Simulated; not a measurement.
# TiO2 (Anatase): band edges, effective masses and transport, part 2 of 3

Aim: where do the bands of TiO2 (Anatase) have their extrema, how heavy are electrons and holes, and what Seebeck coefficient follows?

DFT PBEsol, scalar-relativistic, plane waves, PAW; PAW set soft_1.

So far, gap on the ground-state mesh (eV): step 2 (a first look on a coarse mesh) 2.12.

**3. Relaxing the structure**

Gaps and masses hang on the geometry, which is therefore relaxed at this level first.

Contents of input.yaml:

```yaml
crystal:
  lattice:
    - [-1.8921, 1.8921, 4.7573]
    - [1.8921, -1.8921, 4.7573]
    - [1.8921, 1.8921, -4.7573]
  atoms:
    - { symbol: Ti, position: [0.0, 0.0, 0.0] }
    - { symbol: Ti, position: [0.75, 0.25, 0.5] }
    - { symbol: O, position: [0.2081, 0.2081, 0.0] }
    - { symbol: O, position: [0.9581, 0.4581, 0.5] }
    - { symbol: O, position: [0.5419, 0.0419, 0.5] }
    - { symbol: O, position: [0.7919, 0.7919, 0.0] }
kpoints:
  mp_grid: { grid: [8, 8, 8] }
hamiltonian:
  xc: pbesol
  pseudopotentials: { kind: paw, paw: { folder: soft_1 }, xc_functional: pbe }
scf:
  occupations: { method: gaussian, width: 0.02 }
output:
  forces: true
  stress: true
  eigenvalues: true
  write_density: true
  write_potential: true
  elf: true
  volumetric_format: npy
basis:
  ecutwfc: 600.0
relax:
  adjacent_minimum: "off"
  f_tol: 0.005
  max_steps: 80
  cell: { stress_tol: 0.05 }
```

The run is started by

```bash
$ dft run input.yaml --threads 4 --pin off --max-ram 16384MiB --backend cpu --events-out ev --progress --plain --runs-dir out
```

Numbers of over 12 decimals in the logs are rounded to 6 here.

Log:

```text
[...]
Crystal: 6 atoms, lattice volume = 68.125 Å³
Basis set: ecut = 600 eV, 2299 PW (Γ), exchange–correlation on 90×90×90 points (8 copies of the dense FFT grid, shifted against one another)
Bands: 30, of which v1, the nominal top of the filled ones, is band 24 counted from 1 (23 counted from 0)
Symmetry: 16 space group operations
[...]
k-points: 59 of 512
[...]
SCF iter   1: F=—  HF=-7200.093665 eV  |F-HF|=—  |Δ(HF+E_count)|=         —  Δρ=5.37e-2  dr2=2.12e0  ethr=3.10e-3  ⟨swp⟩=5.7  Hψ=6448  notcnv=0
[...]
SCF iter   7: F=-7199.769153 eV  HF=-7199.769153 eV  |F-HF|=1.47e-9  |Δ(HF+E_count)|=   1.14e-7  Δρ=1.79e-6  dr2=1.13e-9  ethr=2.08e-10  ⟨swp⟩=13.4  Hψ=11427  notcnv=0
SCF 1 converged in 7 iterations: F = -7199.769153 eV  dr2 = 1.13e-9
[...]
relax step   1: F+E_penalty+E_count = -7199.76915342 eV  Δ(F+E_penalty+E_count) = +0.000e0 eV  max|allowed force component| = 8.799e-3 eV/Å  Δτ_max = 0.0000 Å  P = -0.996 GPa  Ω = 68.125 Å³  (7 SCF iters, dr2 threshold 1.00e-7 eV, accepted)
Crystal: 6 atoms, lattice volume = 67.937 Å³
[...]
iter 1 solved again at ethr=4.93e-7 eV; its pass at ethr=3.10e-3 eV (dr2=2.36e-4 eV) is discarded
[...]
SCF iter   5: F=-7199.770394 eV  HF=-7199.770394 eV  |F-HF|=2.73e-8  |Δ(HF+E_count)|=   3.28e-7  Δρ=8.86e-6  dr2=2.68e-8  ethr=1.25e-9  ⟨swp⟩=9.3  Hψ=12035  notcnv=0
SCF 2 converged in 5 iterations: F = -7199.770394 eV  dr2 = 2.68e-8
relax step   2: F+E_penalty+E_count = -7199.77039390 eV  Δ(F+E_penalty+E_count) = -1.240e-3 eV  max|allowed force component| = 5.568e-3 eV/Å  Δτ_max = 0.0014 Å  P = -0.328 GPa  Ω = 67.937 Å³  energy of the carried Pulay correction = +2.126e-5 eV  (5 SCF iters, dr2 threshold 6.00e-7 eV, accepted)
Crystal: 6 atoms, lattice volume = 67.829 Å³
Basis set: ecut = 600 eV, 2283 PW (Γ), exchange–correlation on 90×90×90 points (8 copies of the dense FFT grid, shifted against one another)
[...]
SCF iter   5: F=-7199.770919 eV  HF=-7199.770919 eV  |F-HF|=1.19e-7  |Δ(HF+E_count)|=   4.37e-7  Δρ=2.22e-5  dr2=2.44e-7  ethr=1.25e-9  ⟨swp⟩=6.9  Hψ=11707  notcnv=0
SCF 3 converged in 5 iterations: F = -7199.770919 eV  dr2 = 2.44e-7
relax step   3: F+E_penalty+E_count = -7199.77091917 eV  Δ(F+E_penalty+E_count) = -5.253e-4 eV  max|allowed force component| = 5.659e-3 eV/Å  Δτ_max = 0.0021 Å  P = +0.117 GPa  Ω = 67.829 Å³  energy of the carried Pulay correction = +3.357e-5 eV  (5 SCF iters, dr2 threshold 6.00e-7 eV, accepted)
[...]
relax step   4: F+E_penalty+E_count = -7199.77102001 eV  Δ(F+E_penalty+E_count) = -1.008e-4 eV  max|allowed force component| = 6.302e-4 eV/Å  Δτ_max = 0.0014 Å  P = +0.100 GPa  Ω = 67.852 Å³  energy of the carried Pulay correction = +3.086e-5 eV  (4 SCF iters, dr2 threshold 2.61e-7 eV, accepted)
[...]
relax step   5: F+E_penalty+E_count = -7199.77104011 eV  Δ(F+E_penalty+E_count) = -2.010e-5 eV  max|allowed force component| = 8.227e-5 eV/Å  Δτ_max = 0.0010 Å  P = -0.001 GPa  Ω = 67.898 Å³  energy of the carried Pulay correction = +2.570e-5 eV  (5 SCF iters, dr2 threshold 5.78e-8 eV, accepted)
[...]
SCF iter   5: F=-7199.771021 eV  HF=-7199.771021 eV  |F-HF|=7.28e-11  |Δ(HF+E_count)|=   6.00e-9  Δρ=2.21e-7  dr2=1.59e-11  ethr=1.00e-12  ⟨swp⟩=4.0  Hψ=8275  notcnv=0
SCF 6 converged in 5 iterations: F = -7199.771021 eV  dr2 = 1.59e-11
relax step   6: F+E_penalty+E_count = -7199.77102096 eV  Δ(F+E_penalty+E_count) = +1.916e-5 eV  max|allowed force component| = 9.118e-5 eV/Å  Δτ_max = 0.0000 Å  P = -0.001 GPa  Ω = 67.898 Å³  stress off target by 5.12e-3 GPa  SCF on the basis re-selected at this cell (its energy is not comparable with the rows above)  (5 SCF iters)
basis re-selected at this cell: Δ(F+E_penalty+E_count) = +1.916e-5 eV, ΔP = -0.000 GPa vs the last step (what re-selecting the basis moved, of the pressure what is left beyond the Pulay correction that the steps carried, after the strain that the cell walked since its last selection, with what the two solves' SCF thresholds leave and, on support functions, any second-order correction that the steps lacked; it is no m [...]
SCF converged after 5 iterations
Free energy (F): -7199.771021 eV
[...]
Internal energy: -7199.771021 eV  (E = F + TS)
E sigma→0 (E₀):  -7199.771021 eV
Fermi energy:    8.219931 eV
[...]
--- Forces (eV/Å), atoms counted from 1 ---
  atom   1  Ti    -0.00000000     0.00000000     0.00000000
  atom   2  Ti    -0.00000000     0.00000000     0.00000000
  atom   3  O      0.00000000     0.00000000    -0.00009118
  atom   4  O     -0.00000000     0.00000000    -0.00009118
  atom   5  O      0.00000000     0.00000000     0.00009118
  atom   6  O     -0.00000000    -0.00000000     0.00009118
  max |Σ_I F_I| component: 1.41e-18 eV/Å
--- Stress (GPa, compression-positive) ---
       -0.003850       0.000000       0.000000
        0.000000      -0.003850       0.000000
        0.000000      -0.000000       0.005122
  P = ⅓ Tr σ = -0.0009 GPa (-0.009 kbar)
--- Band table (eV; the first three rows and the last of 59) ---
  k-point 0: bands = [... 20 lower, 6.4115, 6.4115, 6.7139, 6.7139, 9.2957, 10.0445, 11.2461, 11.2461, ... 2 higher]
  k-point 1: bands = [... 20 lower, 6.0827, 6.0858, 6.4625, 6.8893, 9.9303, 10.1260, 10.6767, 10.9995, ... 2 higher]
  k-point 2: bands = [... 20 lower, 5.3688, 6.1944, 6.5898, 6.9456, 10.1618, 10.3431, 10.7377, 10.9471, ... 2 higher]
  k-point 58: bands = [... 20 lower, 5.9163, 5.9163, 7.0747, 7.0747, 9.6567, 9.6567, 11.0005, 11.0005, ... 2 higher]
--- Relaxed structure (5 steps of the walk, 5 accepted, 1 SCFs on fresh bases) ---
  F+E_penalty+E_count = -7199.77102096 eV   max|allowed force component| = 9.118e-5 eV/Å   (the final SCF, on the basis selected at the relaxed cell)
  cell:  # Å, volume = 67.8980 Å³
    - [-1.884917, 1.884917, 4.777633]
    - [1.884917, -1.884917, 4.777633]
    - [1.884917, 1.884917, -4.777633]
  atoms:
    - { symbol: Ti, position: [0, 0, 0] }
    - { symbol: Ti, position: [0.75, 0.250000, 0.5] }
    - { symbol: O, position: [0.207484, 0.207484, 0] }
    - { symbol: O, position: [0.957484, 0.457484, 0.5] }
    - { symbol: O, position: [0.542516, 0.042516, 0.500000] }
    - { symbol: O, position: [0.792516, 0.792516, 0] }
```

Wall time 15 s (4 threads of Arm Neoverse V2, shared host); peak memory 0.56 GiB; 59 s of CPU time.

Step by step:

| step | energy less that of the first step (eV) | largest force component (eV/Å) | pressure (GPa) | volume (Å³) |
| --- | --- | --- | --- | --- |
| 1 | 0.0000 | 0.0088 | -1.00 | 68.13 |
| 2 | -0.0012 | 0.0056 | -0.33 | 67.94 |
| 3 | -0.0018 | 0.0057 | 0.12 | 67.83 |
| 4 | -0.0019 | 0.0006 | 0.10 | 67.85 |
| 5 | -0.0019 | 0.0001 | 0.00 | 67.90 |
| 6* | -0.0019 | 0.0001 | 0.00 | 67.90 |

Relaxation steps marked * repeat the geometry before them on a plane-wave basis chosen anew for their cell, so energy and pressure can jump there.

The run keeps the 16 symmetry operations that it works with, so distortions that break them were not tested.

| conventional cell, symmetrised | before | after | change |
| --- | --- | --- | --- |
| a (Å) | 3.784 | 3.770 | -0.4 % |
| b (Å) | 3.784 | 3.770 | -0.4 % |
| c (Å) | 9.515 | 9.555 | +0.4 % |
| volume (Å³/atom) | 11.35 | 11.32 | -0.3 % |

Final coordinates:

```xyz
6
Lattice="-1.8849 1.8849 4.7776 1.8849 -1.8849 4.7776 1.8849 1.8849 -4.7776" Properties=species:S:1:pos:R:3 pbc="T T T"
Ti    0.0000    0.0000    0.0000
Ti    0.0000    1.8849    2.3888
O     0.0000    0.0000    1.9826
O     0.0000    1.8849    4.3714
O     0.0000    1.8849    0.4063
O     0.0000    0.0000    7.5727
```

Numbers from this step:

```yaml
free_energy: -7199.7710 eV
pressure: -8.60e-4 GPa
energy_per_atom: -1199.9618 eV
volume_per_atom: 11.32 Å³/atom
vbm_k: 0, 0, 0.375
gap_on_the_ground_state_mesh: 2.152 eV
direct_gap_on_the_ground_state_mesh: 2.444 eV
```

Electrostatic potential energy in the ac plane of the conventional cell at fractional y = 0.000, with atoms of Ti and O within 0.2 Å of it. With pseudopotentials it is smooth inside the atoms' cores, unlike the true potential.

Values in eV, 24 rows by 14 columns, each cell a mean:
```
-35 -34 -26  -8  -3 -23 -33 -35 -30 -15   0 -16 -30 -35
-24 -20 -10   2   2 -18 -30 -32 -26  -9   5  -2 -14 -22
 -2   2   6   8   8   3  -6  -9  -2   6   8   7   4   0
-21 -14   1   8   5  -1  -7  -9  -5   1   6   7  -5 -18
-35 -30 -15   3  -9 -23 -30 -31 -28 -18  -2  -1 -23 -33
-31 -25  -9  -1 -20 -32 -36 -36 -35 -28 -11  -1 -17 -29
 -3   1   6   1 -17 -30 -35 -35 -34 -26  -8   5   5  -1
 13  12  11   7  -2 -14 -22 -24 -19  -9   3   9  11  12
 14  13  12  11   8   5   0  -2   2   6   9  12  13  14
 14  14  14  13   9  -3 -18 -21 -13   3  12  13  14  14
 14  14  14  13   4 -21 -33 -35 -29 -12  11  14  14  14
 14  14  14  13   7 -15 -29 -32 -25  -6  12  14  14  14
 14  14  14  14  13   9   0  -3   3  11  13  14  14  14
 14  14  14  14  14  13  13  13  13  13  14  14  14  14
 14  14  14  14  14  14  14  14  14  14  14  14  14  14
 13  14  14  14  14  14  14  14  14  14  14  14  14  14
 11  12  13  14  14  14  14  14  14  14  14  13  13  12
-18 -10   5  13  14  14  14  14  14  14  14  11  -1 -15
-35 -29 -12  11  14  14  14  14  14  14  13   4 -20 -32
-32 -25  -7  11  13  14  14  14  14  14  13   6 -16 -29
 -9  -2   7  11  13  13  14  14  14  13  12  10   4  -6
 -9  -5   2   7  11  12  13  13  13  12   9   5  -1  -7
-31 -28 -18  -2   7  10  11  10  11   9   5  -9 -23 -30
-35 -35 -28 -11   3  -3 -15 -17 -10   2   0 -19 -32 -36
```
Columns run along a (3.8 Å; values clipped at the 3rd and 97th percentile), rows up along c (9.6 Å), edges of the conventional cell, whose origin can differ from the input's. Atoms in or near the plane, at fractional coordinates: Ti at (0.00, 0.00), Ti at (0.50, 0.75), O at (0.00, 0.21), O at (0.50, 0.96), O at (0.50, 0.54), O at (0.00, 0.79).

ELF in the ac plane of the conventional cell at fractional y = 0.000, with atoms of Ti and O within 0.2 Å of it. It is the smooth field of the valence electrons, not physical close to the nuclei.

Ten even steps from '0' (0.01) to '9' (0.80), each cell a mean:
```
88637975894478
65227987895136
54214688752234
99731244311589
58952578742797
79944887973698
99624898872389
64201466530135
10013455542100
00158999997300
00279975898510
00169987998400
00036899985100
00002456531000
00000011000000
22100000000012
87530000001467
99962000014899
58984100026997
79984100026998
88752000013688
43210122100134
87512578741268
79835999982588
```
Columns run along a (3.8 Å), rows up along c (9.6 Å), edges of the conventional cell, whose origin can differ from the input's. Atoms in or near the plane, at fractional coordinates: Ti at (0.00, 0.00), Ti at (0.50, 0.75), O at (0.00, 0.21), O at (0.50, 0.96), O at (0.50, 0.54), O at (0.00, 0.79).

Valence density in the ac plane of the conventional cell at fractional y = 0.000, with atoms of Ti and O within 0.2 Å of it. It is the smooth field of the valence electrons, not physical close to the nuclei.

Ten even steps from '_' (0 e/Å³) to '@' (11 e/Å³), each cell a mean:
```
%%++::__..::++**==..__..--##
::..______::==++--..______..
____________......__________
::..____________________..::
**==..____..--==::..__..::++
++--..__..==%%@@##--____::==
..______..--##%%++::______..
____________..::..__________
____________________________
__________..::::..__________
__________::++**==..________
__________::==++--..________
____________....____________
____________________________
____________________________
____________________________
____________________________
::..____________________..::
**==..__________________::++
++--..__________________::==
....______________________..
____________________________
==--..__________________..--
@@##--____..::::..____..==%%
```
Columns run along a (3.8 Å), rows up along c (9.6 Å), edges of the conventional cell, whose origin can differ from the input's. Atoms in or near the plane, at fractional coordinates: Ti at (0.00, 0.00), Ti at (0.50, 0.75), O at (0.00, 0.21), O at (0.50, 0.96), O at (0.50, 0.54), O at (0.00, 0.79).

**4. Tighter thresholds**

The runs that follow take small differences, which need a base closer to rest than an ordinary relaxation gives.

Contents of input.yaml:

```yaml
crystal:
  lattice:
    - [-1.8849165651, 1.8849165651, 4.7776328936]
    - [1.8849165651, -1.8849165651, 4.7776328936]
    - [1.8849165651, 1.8849165651, -4.7776328936]
  atoms:
    - { symbol: Ti, position: [0.0, 0.0, 0.0] }
    - { symbol: Ti, position: [0.75, 0.25, 0.5] }
    - { symbol: O, position: [0.2074839608, 0.2074839608, 0.0] }
    - { symbol: O, position: [0.9574839608, 0.4574839608, 0.5] }
    - { symbol: O, position: [0.5425160392, 0.0425160392, 0.5] }
    - { symbol: O, position: [0.7925160392, 0.7925160392, 0.0] }
kpoints:
  mp_grid: { grid: [8, 8, 8] }
hamiltonian:
  xc: pbesol
  pseudopotentials: { kind: paw, paw: { folder: soft_1 }, xc_functional: pbe }
scf:
  occupations: { method: fixed }
output:
  forces: true
  stress: true
  eigenvalues: true
basis:
  ecutwfc: 600.0
relax:
  adjacent_minimum: "off"
  f_tol: 0.001
  max_steps: 60
  cell: { stress_tol: 0.01 }
```

Log:

```text
[...]
Crystal: 6 atoms, lattice volume = 67.898 Å³
Basis set: ecut = 600 eV, 2283 PW (Γ), FFT grids on a1+a3, a2+a3, a3, exchange–correlation on 64×64×90 points (8 copies of the dense FFT grid, shifted against one another)
Bands: 30, of which v1, the nominal top of the filled ones, is band 24 counted from 1 (23 counted from 0)
Symmetry: 16 space group operations
[...]
- [-1.8849165651, 1.8849165651, 4.7776328936]
    - [1.8849165651, -1.8849165651, 4.7776328936]
    - [1.8849165651, 1.8849165651, -4.7776328936]
  atoms:
    - { symbol: Ti, position: [0.0, 0.0, 0.0] }
    - { symbol: Ti, position: [0.75, 0.250000, 0.5] }
    - { symbol: O, position: [0.2074839608, 0.2074839608, 0.0] }
    - { symbol: O, position: [0.957484, 0.457484, 0.5] }
    - { symbol: O, position: [0.542516, 0.042516, 0.5] }
    - { symbol: O, position: [0.7925160392, 0.7925160392, 0.0] }
[key lines of the parts left out:]
SCF converged after 5 iterations
Free energy (F): -7199.771021 eV
Fermi energy:    7.143871 eV
P = ⅓ Tr σ = -0.0009 GPa (-0.009 kbar)
```

The job ended after 5.3 s (4 threads; peak memory 0.51 GiB; 20 s of CPU time).

Little changed from the start: no atom moved by 0.005 Å and no cell edge by 0.1 %.

This step gave:

- pressure: -8.66e-4 GPa

**5. Band mesh and path**

A mesh of 12×12×12 points at fixed density shows where the extrema lie and feeds the interpolation.

input.yaml, the sections that differ from step 4:

```yaml
kpoints:
  mp_grid: { grid: [8, 8, 8] }
  band_path:
    path:
      - [[0.0, 0.0, 0.0], [0.0, 0.0, 0.5], [0.25, 0.25, 0.25], [0.0, 0.5, 0.0], [0.0, 0.0, 0.0], [0.5, 0.5, -0.5], [0.28891336, 0.71108664, -0.28891336]]
      - [[-0.28891336, 0.28891336, 0.28891336], [0.0, 0.0, 0.0]]
      - [[0.0, 0.0, 0.5], [-0.07782672, 0.07782672, 0.5]]
      - [[0.5, 0.5, -0.07782672], [0.5, 0.5, -0.5]]
    npoints: 8
scf:
  occupations: { method: gaussian, width: 0.01 }
  n_extra_bands: 12
output:
  eigenvalues: true
  boltztrap: { nscf_kmesh: [12, 12, 12] }
checkpoint:
  read: start.run
  write: ck
  compress: false
  write_wavefunctions: false
  write_every: 100000
# crystal, hamiltonian, basis: as in step 4
# relax: removed
```

Log:

```text
Warning: checkpoint.read: basis.xc_grid differs: saved 2, current 1 (points along each axis for each point of the dense box; where the key is left out runs that use forces, runs that use the stress, dielectric runs by a finite field, finite-displacement phonons, runs of phonons.displacement_patterns under a GGA or a meta-GGA, phonons by method: dfpt, dielectric runs by the response, runs on support functions, runs on [...]
[...]
Crystal: 6 atoms, lattice volume = 67.898 Å³
Basis set: ecut = 600 eV, 2283 PW (Γ), FFT grids on a1+a3, a2+a3, a3
Bands: 36, of which v1, the nominal top of the filled ones, is band 24 counted from 1 (23 counted from 0)
Symmetry: 16 space group operations
[...]
k-points: 59 of 512
[...]
SCF iter   2: F=-7199.771060 eV  HF=-7199.771060 eV  |F-HF|=3.89e-10  |Δ(HF+E_count)|=   2.14e-7  Δρ=9.36e-7  dr2=5.36e-10  ethr=1.00e-12  ⟨swp⟩=5.5  Hψ=6564  notcnv=0
SCF 1 converged in 2 iterations: F = -7199.771060 eV  dr2 = 5.36e-10
[...]
NSCF: frozen V_eff on 76 k-points
[...]
SCF converged after 2 iterations
Free energy (F): -7199.771060 eV
[...]
Internal energy: -7199.771060 eV  (E = F + TS)
E sigma→0 (E₀):  -7199.771060 eV
Fermi energy:    8.219836 eV
[...]
--- Band table (eV; the first three rows and the last of 59) ---
  k-point 0: bands = [... 20 lower, 6.4115, 6.4115, 6.7139, 6.7139, 9.2957, 10.0445, 11.2461, 11.2461, ... 8 higher]
  k-point 1: bands = [... 20 lower, 6.0827, 6.0858, 6.4625, 6.8893, 9.9303, 10.1260, 10.6767, 10.9995, ... 8 higher]
  k-point 2: bands = [... 20 lower, 5.3688, 6.1944, 6.5898, 6.9456, 10.1618, 10.3432, 10.7377, 10.9471, ... 8 higher]
  k-point 58: bands = [... 20 lower, 5.9163, 5.9163, 7.0747, 7.0747, 9.6567, 9.6567, 11.0005, 11.0005, ... 8 higher]
```

Run time: 6.8 s. Hardware: 4 threads; peak memory 0.56 GiB.

Numbers from this step:

```
free energy : -7199.7711 eV
```

Electronic bands along the path, in eV, zero at the Fermi level of the run; v1 is the highest filled band, c1 the lowest empty one:

| point | v4 | v3 | v2 | v1 | c1 | c2 | c3 | c4 |
| --- | --- | --- | --- | --- | --- | --- | --- | --- |
| Γ | -1.81 | -1.81 | -1.51 | -1.51 | 1.08 | 1.82 | 3.03 | 3.03 |
| halfway | -2.85 | -2.02 | -1.63 | -1.27 | 1.94 | 2.12 | 2.52 | 2.73 |
| X | -3.13 | -3.13 | -1.09 | -1.09 | 2.32 | 2.32 | 2.81 | 2.81 |
| halfway | -2.87 | -2.87 | -1.18 | -1.18 | 2.40 | 2.40 | 2.75 | 2.75 |
| P | -2.66 | -2.66 | -1.29 | -1.29 | 2.56 | 2.56 | 2.59 | 2.59 |
| halfway | -2.96 | -2.01 | -1.64 | -1.39 | 2.14 | 2.25 | 2.66 | 2.70 |
| N | -3.02 | -2.00 | -1.87 | -1.68 | 2.23 | 2.56 | 2.57 | 2.65 |
| halfway | -2.41 | -1.85 | -1.82 | -1.54 | 1.95 | 2.23 | 2.33 | 2.59 |
| Γ | -1.81 | -1.81 | -1.51 | -1.51 | 1.08 | 1.82 | 3.03 | 3.03 |
| halfway | -2.11 | -2.11 | -1.26 | -1.26 | 1.18 | 1.71 | 2.84 | 2.84 |
| M | -2.30 | -2.30 | -1.15 | -1.15 | 1.44 | 1.44 | 2.78 | 2.78 |
| halfway | -2.36 | -1.74 | -1.64 | -1.59 | 1.71 | 2.20 | 2.42 | 2.52 |
| S | -2.24 | -1.98 | -1.95 | -1.85 | 2.21 | 2.48 | 2.57 | 2.60 |
| jump to S0 | -2.24 | -1.98 | -1.95 | -1.85 | 2.21 | 2.48 | 2.57 | 2.60 |
| halfway | -2.55 | -1.97 | -1.86 | -1.59 | 2.10 | 2.32 | 2.33 | 2.62 |
| Γ | -1.81 | -1.81 | -1.51 | -1.51 | 1.08 | 1.82 | 3.03 | 3.03 |
| jump to X | -3.13 | -3.13 | -1.09 | -1.09 | 2.32 | 2.32 | 2.81 | 2.81 |
| halfway | -3.08 | -3.08 | -1.09 | -1.09 | 2.31 | 2.31 | 2.80 | 2.80 |
| R | -2.96 | -2.96 | -1.12 | -1.12 | 2.29 | 2.29 | 2.76 | 2.76 |
| jump to G | -2.96 | -2.96 | -1.12 | -1.12 | 2.29 | 2.29 | 2.76 | 2.76 |
| halfway | -2.12 | -2.12 | -1.56 | -1.56 | 2.04 | 2.04 | 2.52 | 2.52 |
| M | -2.30 | -2.30 | -1.15 | -1.15 | 1.44 | 1.44 | 2.78 | 2.78 |

On this path the gap is indirect, 2.11 eV, with the valence top between Γ and X and the conduction bottom at Γ. The least direct gap is 2.44 eV.

(Continued in part 3 of 3.)

[Launcher and loader lines and one remark on files are left out of these logs.]

[Logs are printed without paths, hosts, clocks, repeated set-up lines and the standing remarks that a program may print on its own settings, such as how far it seeks lower states.]

[Hosts, paths, dates, database ids (printed as entryN), source tags and the programs' standing remarks are cut or masked in the printed files.]
